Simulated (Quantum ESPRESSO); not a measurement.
# Band extrema and thermoelectric coefficients of KF (Carobbiite), part 4 of 5

Wanted: the gap, valleys, effective masses and constant-relaxation-time transport of KF (Carobbiite).

Quantum ESPRESSO 7.5; DFT PBE, scalar-relativistic, plane waves, PseudoDojo stringent norm-conserving pseudopotentials.

So far, gap on the ground-state mesh (eV): step 2 (a first look on a coarse mesh) 6.20; step 3 (relaxing cell and atoms, occupations fixed, SCF threshold …) 5.99. The relaxed cell has a = 5.415 Å (conventional setting).

### Step 6. Bands along a path

Eigenvalues along a path through the zone show the dispersion between the points of the mesh.

A path through the symmetry points, for the eye.

File bands.in:

```
&control
  verbosity = 'high'
   calculation = 'bands'
   prefix = 'x'
   outdir = './tmp'
   pseudo_dir = './pseudo'
/
&system
  nbnd = 16
   ibrav = 0
   nat = 2
   ntyp = 2
   ecutwfc = 84.0
   occupations = 'fixed'
/
&electrons
  diago_full_acc = .true.
  diago_thr_init = 1.0d-9
   conv_thr = 1.0d-12
   mixing_beta = 0.7
   electron_maxstep = 100
/
ATOMIC_SPECIES
 K      39.0983  K.upf
 F      18.9984  F.upf
CELL_PARAMETERS angstrom
     0.000000000    2.707274737    2.707274737
     2.707274737    0.000000000    2.707274737
     2.707274737    2.707274737    0.000000000
ATOMIC_POSITIONS crystal
 K      0.000000000   0.000000000   0.000000000
 F      0.500000000   0.500000000   0.500000000
K_POINTS crystal
 50
   0.000000000  0.000000000  0.000000000 1
   0.062500000  0.000000000  0.062500000 1
   0.125000000  0.000000000  0.125000000 1
   0.187500000  0.000000000  0.187500000 1
   0.250000000  0.000000000  0.250000000 1
   0.312500000  0.000000000  0.312500000 1
   0.375000000  0.000000000  0.375000000 1
   0.437500000  0.000000000  0.437500000 1
      [... 42 more points cut here ...]
```

On the command line:

```bash
OMP_NUM_THREADS=1 mpirun -n 4 pw.x -nk 4 -in bands.in > bands.out
```

Log:

```text
[banner, memory and clock lines left out]
Program PWSCF v.7.5

     Atomic positions and unit cell read from directory:
     ./tmp/x.save/

     Message from routine setup:
     using ibrav=0 with symmetry is DISCOURAGED, use correct ibrav instead

     G-vector sticks info

     bravais-lattice index     =            0
     lattice parameter (alat)  =       7.2351  a.u.
     unit-cell volume          =     267.8080 (a.u.)^3
     number of atoms/cell      =            2
     number of atomic types    =            2
     number of electrons       =        16.00
     number of Kohn-Sham states=           16
     kinetic-energy cutoff     =      84.0000  Ry
     charge density cutoff     =     336.0000  Ry
     Exchange-correlation= PBE
                           (   1   4   3   4   0   0   0)

     celldm(1)=   7.235128  celldm(2)=   0.000000  celldm(3)=   0.000000
     celldm(4)=   0.000000  celldm(5)=   0.000000  celldm(6)=   0.000000

     crystal axes: (cart. coord. in units of alat)
               a(1) = (   0.000000   0.707107   0.707107 )
               a(2) = (   0.707107   0.000000   0.707107 )
               a(3) = (   0.707107   0.707107   0.000000 )

     reciprocal axes: (cart. coord. in units 2 pi/alat)
               b(1) = ( -0.707107  0.707107  0.707107 )
               b(2) = (  0.707107 -0.707107  0.707107 )
               b(3) = (  0.707107  0.707107 -0.707107 )

     PseudoPot. # 1 for K  read from file:
     ./pseudo/K.upf
     Pseudo is Norm-conserving + core correction, Zval =  9.0
     Using radial grid of 2222 points,  6 beta functions with:
                l(1) =   0
                l(2) =   0
                l(3) =   1
                l(4) =   1
                l(5) =   2
                l(6) =   2

     PseudoPot. # 2 for F  read from file:
     ./pseudo/F.upf
     Pseudo is Norm-conserving + core correction, Zval =  7.0
     Using radial grid of  832 points,  5 beta functions with:
                l(1) =   0
                l(2) =   0
                l(3) =   1
                l(4) =   1
                l(5) =   2

     atomic species   valence    mass     pseudopotential
     K                 9.00    39.09830     K ( 1.00)
     F                 7.00    18.99840     F ( 1.00)

     48 Sym. Ops., with inversion, found

   Cartesian axes

     site n.     atom                  positions (alat units)
         1        K      tau(   1) = (   0.0000000   0.0000000   0.0000000  )
         2        F      tau(   2) = (   0.7071068   0.7071068   0.7071068  )

   Crystallographic axes

     site n.     atom                  positions (cryst. coord.)
         1        K      tau(   1) = (  0.0000000  0.0000000  0.0000000  )
         2        F      tau(   2) = (  0.5000000  0.5000000  0.5000000  )

     number of k points=    50
                       cart. coord. in units 2pi/alat
        k(    1) = (   0.0000000   0.0000000   0.0000000), wk =   0.0400000
        k(    2) = (   0.0000000   0.0883883   0.0000000), wk =   0.0400000
        k(    3) = (   0.0000000   0.1767767   0.0000000), wk =   0.0400000
        k(    4) = (  -0.0000000   0.2651650   0.0000000), wk =   0.0400000
        k(    5) = (   0.0000000   0.3535534   0.0000000), wk =   0.0400000
        k(    6) = (   0.0000000   0.4419417  -0.0000000), wk =   0.0400000
        [...]

                       cryst. coord.
        k(    1) = (   0.0000000   0.0000000   0.0000000), wk =   0.0400000
        k(    2) = (   0.0625000   0.0000000   0.0625000), wk =   0.0400000
        k(    3) = (   0.1250000   0.0000000   0.1250000), wk =   0.0400000
        k(    4) = (   0.1875000   0.0000000   0.1875000), wk =   0.0400000
        k(    5) = (   0.2500000   0.0000000   0.2500000), wk =   0.0400000
        k(    6) = (   0.3125000   0.0000000   0.3125000), wk =   0.0400000
        [...]

     Dense  grid:    27941 G-vectors     FFT dimensions: (  45,  45,  45)

     Dynamical RAM for                 wfc:       0.85 MB

     Dynamical RAM for     wfc (w. buffer):       0.85 MB

     Dynamical RAM for           str. fact:       0.85 MB

     Dynamical RAM for           local pot:       0.00 MB

     Dynamical RAM for          nlocal pot:       1.65 MB

     Dynamical RAM for                qrad:       2.94 MB

     Dynamical RAM for          rho,v,vnew:       3.36 MB

     Dynamical RAM for           G-vectors:       1.81 MB

     Dynamical RAM for          h,s,v(r/c):       0.05 MB

     Dynamical RAM for          <psi|beta>:       0.01 MB

     Dynamical RAM for                 psi:       1.70 MB

     Dynamical RAM for                hpsi:       1.70 MB

     Dynamical RAM for      wfcinit/wfcrot:       1.71 MB

     The potential is recalculated from file :
     ./tmp/x.save/charge-density

     Starting wfcs are    9 randomized atomic wfcs +    7 random wfcs

     Band Structure Calculation
     Davidson diagonalization with overlap

     Computing kpt #:     1  of    13 on this pool

     Computing kpt #:     2  of    13 on this pool

     Computing kpt #:     3  of    13 on this pool

     Computing kpt #:     4  of    13 on this pool

     Computing kpt #:     5  of    13 on this pool

     Computing kpt #:     6  of    13 on this pool

     Computing kpt #:     7  of    13 on this pool

     Computing kpt #:     8  of    13 on this pool

     Computing kpt #:     9  of    13 on this pool

     Computing kpt #:    10  of    13 on this pool

     Computing kpt #:    11  of    13 on this pool

     Computing kpt #:    12  of    13 on this pool

     Computing kpt #:    13  of    13 on this pool

     ethr =  1.00E-09,  avg # of iterations = 33.5

     End of band structure calculation

          k = 0.0000 0.0000 0.0000 (  3479 PWs)   bands (ev):

   -24.9606 -17.3097  -8.2374  -8.2374  -8.2374   1.2685   1.2685   1.2685
     7.2625  11.8475  11.8475  11.8475  13.4248  13.4248  17.9082  24.9609

          k = 0.0000 0.0884 0.0000 (  3495 PWs)   bands (ev):

   -24.9567 -17.3130  -8.2444  -8.2444  -8.2405   1.2018   1.2634   1.2634
     7.4043  11.6985  11.9439  11.9439  13.4621  13.4688  18.1560  24.2731

          k = 0.0000 0.1768 0.0000 (  3511 PWs)   bands (ev):

   -24.9457 -17.3212  -8.2645  -8.2645  -8.2565   1.0458   1.2501   1.2501
     7.7932  11.3237  12.2233  12.2233  13.5692  13.5704  18.8123  23.1789

          k =-0.0000 0.2652 0.0000 (  3499 PWs)   bands (ev):

   -24.9295 -17.3300  -8.2997  -8.2945  -8.2945   0.8922   1.2338   1.2338
     8.3541  10.8564  12.6588  12.6588  13.6446  13.7394  19.6938  22.0377

     [... levels at further points cut ...]
          k = 0.0000 0.7071 0.0000 (  3490 PWs)   bands (ev):

   -24.8648 -17.3187  -8.7268  -8.4228  -8.4228   1.0428   1.2054   1.2054
     9.4626  11.3758  12.7712  14.5776  15.1166  15.1166  16.6154  18.2838

     XML data file, pseudopotentials, collected wavefunctions
```

Run time: 12 s. Hardware: 4 MPI ranks of Arm Neoverse V1, shared host; peak memory 0.09 GiB; 46 s of CPU time.

The electronic bands at the labelled points (eV, zero at the Fermi or highest occupied level of the dense run; v1 is the highest filled band, c1 the lowest empty one):

```
    point     v3     v2     v1    c1     c2     c3     c4
        Γ   0.00   0.00   0.00  5.99  10.58  10.58  10.58
  halfway  -0.46  -0.05  -0.05  7.75   9.13  11.94  11.94
        X  -0.23  -0.06  -0.06  8.19  10.11  11.50  13.31
  halfway  -0.22  -0.14  -0.10  8.39  10.33  11.15  13.31
        U  -0.32  -0.20  -0.18  8.88  10.53  10.85  13.28
jump to K  -0.32  -0.20  -0.18  8.88  10.53  10.85  13.28
  halfway  -0.51  -0.25  -0.08  7.99   9.74  11.49  11.54
        Γ   0.00   0.00   0.00  5.99  10.58  10.58  10.58
  halfway  -0.41  -0.16  -0.16  7.46   9.98  11.26  11.26
        L  -0.74  -0.31  -0.31  8.92  10.33  11.86  11.86
  halfway  -0.54  -0.26  -0.24  9.26   9.91  11.45  12.46
        W  -0.37  -0.17  -0.17  9.61   9.61  10.99  13.06
  halfway  -0.22  -0.21  -0.10  8.59  10.50  10.82  13.27
        X  -0.23  -0.06  -0.06  8.19  10.11  11.50  13.31
```

The electronic bands as a text plot (rows in eV, shown from -0.7 to 10.6 only):

```
   10.3 |++           +++ ++       +++++++++    +++++       +++++
    9.9 |  ++      +++      +++++++         ++++     ++++  +
    9.4 |    +    +        +++                        ++++++
    8.9 |     ++++       ++   ++                ++++++      +
    8.5 |       +++++ +++                      +             +++
    8.0 |     ++     +          +            ++                 +
    7.5 |                                   +
    7.0 |    +                   ++        +
    6.6 |  ++                      ++    ++
    6.1 |++                          ++++
    5.6 |
    5.2 |
    4.7 |
    4.2 |
    3.7 |
    3.3 |
    2.8 |
    2.3 |
    1.9 |
    1.4 |
    0.9 |
    0.4 |
    0.0 |***************************************     ************
   -0.5 |    ******      **********         *****************
         Γ           X  U|K            Γ         L        W     X
```

The path shows a direct gap of 5.99 eV (valence top at Γ, conduction bottom at Γ).

### Step 7. Effective masses

Central differences along 13 directions give the curvature at each extremum. Two step lengths are used, which the caption names.

Edit bands.in of step 6 so:

```diff
@@ -33,11 +33,11 @@
 K_POINTS crystal
- 50
+ 159
    0.000000000  0.000000000  0.000000000 1
-   0.062500000  0.000000000  0.062500000 1
-   0.125000000  0.000000000  0.125000000 1
-   0.187500000  0.000000000  0.187500000 1
-   0.250000000  0.000000000  0.250000000 1
-   0.312500000  0.000000000  0.312500000 1
-   0.375000000  0.000000000  0.375000000 1
-   0.437500000  0.000000000  0.437500000 1
-      [... 42 more points cut here ...]
+   0.000000000  0.003447009  0.003447009 1
+   0.003447009  0.000000000  0.003447009 1
+   0.003447009  0.003447009  0.000000000 1
+   0.002437404  0.002437404  0.004874807 1
+  -0.002437404  0.002437404  0.000000000 1
+   0.002437404  0.004874807  0.002437404 1
+  -0.002437404  0.000000000  0.002437404 1
+      [... 151 more points cut here ...]
```

Log:

```text
[banner, memory and clock lines left out]
Program PWSCF v.7.5

     Atomic positions and unit cell read from directory:
     ./tmp/x.save/

     Message from routine setup:
     using ibrav=0 with symmetry is DISCOURAGED, use correct ibrav instead

     G-vector sticks info

     bravais-lattice index     =            0
     lattice parameter (alat)  =       7.2351  a.u.
     unit-cell volume          =     267.8080 (a.u.)^3
     number of atoms/cell      =            2
     number of atomic types    =            2
     number of electrons       =        16.00
     number of Kohn-Sham states=           16
     kinetic-energy cutoff     =      84.0000  Ry
     charge density cutoff     =     336.0000  Ry
     Exchange-correlation= PBE
                           (   1   4   3   4   0   0   0)

     celldm(1)=   7.235128  celldm(2)=   0.000000  celldm(3)=   0.000000
     celldm(4)=   0.000000  celldm(5)=   0.000000  celldm(6)=   0.000000

     crystal axes: (cart. coord. in units of alat)
               a(1) = (   0.000000   0.707107   0.707107 )
               a(2) = (   0.707107   0.000000   0.707107 )
               a(3) = (   0.707107   0.707107   0.000000 )

     reciprocal axes: (cart. coord. in units 2 pi/alat)
               b(1) = ( -0.707107  0.707107  0.707107 )
               b(2) = (  0.707107 -0.707107  0.707107 )
               b(3) = (  0.707107  0.707107 -0.707107 )

     PseudoPot. # 1 for K  read from file:
     ./pseudo/K.upf
     Pseudo is Norm-conserving + core correction, Zval =  9.0
     Using radial grid of 2222 points,  6 beta functions with:
                l(1) =   0
                l(2) =   0
                l(3) =   1
                l(4) =   1
                l(5) =   2
                l(6) =   2

     PseudoPot. # 2 for F  read from file:
     ./pseudo/F.upf
     Pseudo is Norm-conserving + core correction, Zval =  7.0
     Using radial grid of  832 points,  5 beta functions with:
                l(1) =   0
                l(2) =   0
                l(3) =   1
                l(4) =   1
                l(5) =   2

     atomic species   valence    mass     pseudopotential
     K                 9.00    39.09830     K ( 1.00)
     F                 7.00    18.99840     F ( 1.00)

     48 Sym. Ops., with inversion, found

   Cartesian axes

     site n.     atom                  positions (alat units)
         1        K      tau(   1) = (   0.0000000   0.0000000   0.0000000  )
         2        F      tau(   2) = (   0.7071068   0.7071068   0.7071068  )

   Crystallographic axes

     site n.     atom                  positions (cryst. coord.)
         1        K      tau(   1) = (  0.0000000  0.0000000  0.0000000  )
         2        F      tau(   2) = (  0.5000000  0.5000000  0.5000000  )

     number of k points=   159
                       cart. coord. in units 2pi/alat
        k(    1) = (   0.0000000   0.0000000   0.0000000), wk =   0.0125786
        k(    2) = (   0.0048748   0.0000000  -0.0000000), wk =   0.0125786
        k(    3) = (   0.0000000   0.0048748  -0.0000000), wk =   0.0125786
        k(    4) = (  -0.0000000   0.0000000   0.0048748), wk =   0.0125786
        k(    5) = (   0.0034470   0.0034470   0.0000000), wk =   0.0125786
        k(    6) = (   0.0034470  -0.0034470  -0.0000000), wk =   0.0125786
        [...]

                       cryst. coord.
        k(    1) = (   0.0000000   0.0000000   0.0000000), wk =   0.0125786
        k(    2) = (   0.0000000   0.0034470   0.0034470), wk =   0.0125786
        k(    3) = (   0.0034470   0.0000000   0.0034470), wk =   0.0125786
        k(    4) = (   0.0034470   0.0034470   0.0000000), wk =   0.0125786
        k(    5) = (   0.0024374   0.0024374   0.0048748), wk =   0.0125786
        k(    6) = (  -0.0024374   0.0024374  -0.0000000), wk =   0.0125786
        [...]

     Dense  grid:    27941 G-vectors     FFT dimensions: (  45,  45,  45)

     Dynamical RAM for                 wfc:       0.85 MB

     Dynamical RAM for     wfc (w. buffer):       0.85 MB

     Dynamical RAM for           str. fact:       0.85 MB

     Dynamical RAM for           local pot:       0.00 MB

     Dynamical RAM for          nlocal pot:       1.65 MB

     Dynamical RAM for                qrad:       2.94 MB

     Dynamical RAM for          rho,v,vnew:       3.36 MB

     Dynamical RAM for           G-vectors:       1.81 MB

     Dynamical RAM for          h,s,v(r/c):       0.05 MB

     Dynamical RAM for          <psi|beta>:       0.01 MB

     Dynamical RAM for                 psi:       1.70 MB

     Dynamical RAM for                hpsi:       1.70 MB

     Dynamical RAM for      wfcinit/wfcrot:       1.71 MB

     The potential is recalculated from file :
     ./tmp/x.save/charge-density

     Starting wfcs are    9 randomized atomic wfcs +    7 random wfcs

     Band Structure Calculation
     Davidson diagonalization with overlap

     Computing kpt #:     1  of    40 on this pool

     Computing kpt #:     2  of    40 on this pool

     Computing kpt #:     3  of    40 on this pool

     Computing kpt #:     4  of    40 on this pool

     Computing kpt #:     5  of    40 on this pool

     Computing kpt #:     6  of    40 on this pool
     c_bands:  1 eigenvalues not converged

     Computing kpt #:     7  of    40 on this pool

     Computing kpt #:     8  of    40 on this pool

     Computing kpt #:     9  of    40 on this pool

     Computing kpt #:    10  of    40 on this pool
     c_bands:  1 eigenvalues not converged

     Computing kpt #:    11  of    40 on this pool

     Computing kpt #:    12  of    40 on this pool

     Computing kpt #:    13  of    40 on this pool

     Computing kpt #:    14  of    40 on this pool

     Computing kpt #:    15  of    40 on this pool

     Computing kpt #:    16  of    40 on this pool

[...]
c_bands:  1 eigenvalues not converged

[...]
c_bands:  1 eigenvalues not converged

[...]
c_bands:  1 eigenvalues not converged

[...]
Computing kpt #:    33  of    40 on this pool

     Computing kpt #:    34  of    40 on this pool

     Computing kpt #:    35  of    40 on this pool

     Computing kpt #:    36  of    40 on this pool

     Computing kpt #:    37  of    40 on this pool

     Computing kpt #:    38  of    40 on this pool

     Computing kpt #:    39  of    40 on this pool

     Computing kpt #:    40  of    40 on this pool

     ethr =  1.00E-09,  avg # of iterations = 62.3

     End of band structure calculation

          k = 0.0000 0.0000 0.0000 (  3479 PWs)   bands (ev):

   -24.9606 -17.3097  -8.2374  -8.2374  -8.2374   1.2685   1.2685   1.2685
     7.2625  11.8475  11.8475  11.8475  13.4248  13.4248  17.9082  24.9609

          k = 0.0049 0.0000-0.0000 (  3479 PWs)   bands (ev):

   -24.9606 -17.3097  -8.2374  -8.2374  -8.2374   1.2683   1.2685   1.2685
     7.2630  11.8470  11.8478  11.8478  13.4249  13.4250  17.9089  24.9536

          k = 0.0000 0.0049-0.0000 (  3479 PWs)   bands (ev):

   -24.9606 -17.3097  -8.2374  -8.2374  -8.2374   1.2683   1.2685   1.2685
     7.2630  11.8470  11.8478  11.8478  13.4249  13.4250  17.9089  24.9536

          k =-0.0000 0.0000 0.0049 (  3479 PWs)   bands (ev):

   -24.9606 -17.3097  -8.2374  -8.2374  -8.2374   1.2683   1.2685   1.2685
     7.2630  11.8470  11.8478  11.8478  13.4249  13.4250  17.9089  24.9536

     [... levels at further points cut ...]
          k =-0.6790-0.0281-0.0281 (  3472 PWs)   bands (ev):

   -24.8650 -17.3196  -8.7211  -8.4229  -8.4205   1.0392   1.1972   1.2016
     9.4899  11.3673  12.7436  14.5712  15.0824  15.1490  16.6083  18.3079

     XML data file, pseudopotentials, collected wavefunctions
```

Wall time 40 s (4 MPI ranks); peak memory 0.09 GiB.

Numbers from this step:

```yaml
gap: 5.994 eV
least_direct_gap_at_the_extrema: 5.994 eV
```

Principal masses from central differences at 0.008 and 0.03 1/Å; none where several bands meet, where no mass tensor could be fitted or where the gap at the point is too small for a parabola; 0.04 and 0.08 1/Å away from Γ, extrapolated to zero step, since the plane-wave count jumps with k. Band extrema:

```
      band  point  k1    k2    k3  valleys in the zone  degeneracy  E - E_VBM (eV)  direct gap there (eV)  m1 (m_e)  m2 (m_e)  m3 (m_e)  DOS mass of one valley (m_e)  conductivity mass (m_e)  non-parabolicity (1/eV)
conduction      Γ   0     0     0                    1           1           5.994                  5.994     0.552     0.552     0.552                         0.552                    0.552                        -
   valence      Γ   0     0     0                    1           3               0                  5.994         -         -         -                             -                        -                        -
   valence      X   0  -0.5  -0.5                    3           2         -0.0631                  8.257         -         -         -                             -                        -                        -
```

Cartesian directions of the cell. Directional masses, by row:

```
      band  point  branch from the edge  offset from the edge (eV)  m along 100 (m_e)  m along 010 (m_e)  m along 001 (m_e)  m along 110 (m_e)  m along 101 (m_e)  m along 011 (m_e)  m along 111 (m_e)
conduction      Γ                     1                          0              0.552              0.552              0.552              0.552              0.552              0.552              0.552
   valence      Γ                     1                          0               15.2               15.2               15.2               15.2               15.2               15.2               4.78
   valence      Γ                     2                          0               15.2               15.2               15.2               3.56               3.56               3.56               4.78
   valence      Γ                     3                          0               1.13               1.13               1.13               1.49               1.49               1.49               1.67
   valence      X                     1                          0                  -               7.32               7.32               14.5               14.5               4.23               6.33
   valence      X                     2                          0                  -               1.64               1.64               3.26               3.26               1.95               2.93
```

The band alignment (eV, zero at the valence-band maximum):

```
              energy (eV)
conduction Γ         5.99
   valence Γ         0.00
   valence Γ         0.00
   valence Γ         0.00
   valence X        -0.06
   valence X        -0.06
```

The refined gap is 5.994 eV, within a few meV of the value on the ground-state mesh. The valence top is threefold here, which spin–orbit coupling would split.

[end of part 4 of 5]

[Launcher and loader lines and one remark on files are left out of these logs.]

[Logs are printed without paths, hosts, clocks, repeated set-up lines and the standing remarks that a program may print on its own settings, such as how far it seeks lower states.]

[Hosts, paths, dates, database ids (printed as entryN), source tags and the programs' standing remarks are cut or masked in the printed files.]
